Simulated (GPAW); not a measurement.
Two runs for the P K edge of atom 4 in BaP2Ru2 (I4/mmm). Run A: GPAW, LDA, excited-electron core hole (neutral cell), 20-atom cell with 6.8 Å between holes, 5×4×4 k points, dipole transitions, Gaussian full width 0.9 eV up to 4 eV, rising linearly to 3.5 eV at 25 eV. Run B differs in one choice.

Energy from the lowest empty level; intensity scaled to a mean of 1 over the first 20 eV:

```
E (eV)     A     B
  -2.0  0.00  0.00
  -1.5  0.00  0.00
  -1.0  0.00  0.00
  -0.5  0.07  0.07
   0.0  0.37  0.48
   0.5  0.88  1.39
   1.0  1.65  1.92
   1.5  1.82  1.45
   2.0  1.25  1.28
   2.5  1.22  1.28
   3.0  1.41  1.22
   3.5  1.39  1.42
   4.0  1.70  1.97
   4.5  1.82  1.81
   5.0  1.38  1.00
   5.5  0.83  0.58
   6.0  0.63  0.69
   6.5  0.75  0.89
   7.0  0.90  1.03
   7.5  0.98  1.11
   8.0  1.04  1.12
   8.5  1.09  1.09
   9.0  1.12  1.05
   9.5  1.10  0.94
  10.0  0.99  0.77
  10.5  0.81  0.66
  11.0  0.69  0.66
  11.5  0.68  0.72
  12.0  0.73  0.77
  12.5  0.78  0.80
  13.0  0.81  0.80
  13.5  0.82  0.79
  14.0  0.82  0.79
  14.5  0.82  0.81
  15.0  0.82  0.86
  15.5  0.84  0.92
  16.0  0.88  0.97
  16.5  0.91  0.98
  17.0  0.93  0.95
  17.5  0.91  0.89
  18.0  0.86  0.82
  18.5  0.81  0.75
  19.0  0.75  0.70
  19.5  0.71  0.66
  20.0  0.67  0.64
  20.5  0.65  0.63
  21.0  0.65  0.63
  21.5  0.64  0.63
  22.0  0.64  0.63
  22.5  0.64  0.63
  23.0  0.63  0.63
  23.5  0.63  0.63
  24.0  0.63  0.63
  24.5  0.63  0.64
  25.0  0.64  0.65
  25.5  0.66  0.67
  26.0  0.67  0.68
  26.5  0.68  0.69
  27.0  0.70  0.70
  27.5  0.71  0.70
  28.0  0.72  0.71
  28.5  0.72  0.71
  29.0  0.73  0.72
  29.5  0.75  0.74
  30.0  0.76  0.76
  30.5  0.79  0.79
  31.0  0.81  0.82
  31.5  0.84  0.86
  32.0  0.88  0.90
```

**Question.** What was changed?
a) the broadening
b) the size of the supercell
c) the plane-wave cutoff
d) the volume of the cell

(b): run B changes the supercell atoms from 20 to 5, and the k mesh follows the cell. Against the first run the r.m.s. difference is 15 %. A shift of -0.2 eV leaves 8 %. Another feature, at 4.2 eV (2.04), becomes the highest below 16 eV; the one at 1.3 eV (1.92) is now at 0.9 eV (1.92). Other settings could leave a like mark; this is the one that was changed.

Run times and hardware (GPAW, LDA, BaP2Ru2, cutoff 430 eV), all on 4 MPI ranks of Arm Neoverse V2, shared host:

| run | atoms | k-mesh | spectrum's k-mesh | empty bands | core hole | wall time |
| --- | --- | --- | --- | --- | --- | --- |
| SCF | 5 | 9×9×9 | – | – | – | 69 s |
| core-level spectrum | 20 | 4×3×3 | 5×4×4 | 281 | XCH | 19 min |
| core-level spectrum (altered settings) | 5 | 6×6×6 | 8×8×8 | 73 | XCH | 2.1 min |

[Banner, clock and machine lines of the logs are left out without a mark of their own.]

[Logs are printed without paths, hosts, clocks, repeated set-up lines and the standing remarks that a program may print on its own settings, such as how far it seeks lower states.]

[Hosts, paths, dates, database ids (printed as entryN), source tags and the programs' standing remarks are cut or masked in the printed files.]

[Lists of maxima count a maximum above −3 eV only where it reaches 4 % of the highest in the window and stands out from its surroundings by 2 % of it (1.5 % where it reaches 55 %); shoulders and weaker maxima are passed over, and of the rest the first, up to two pre-edge ones and the few strongest are named.]
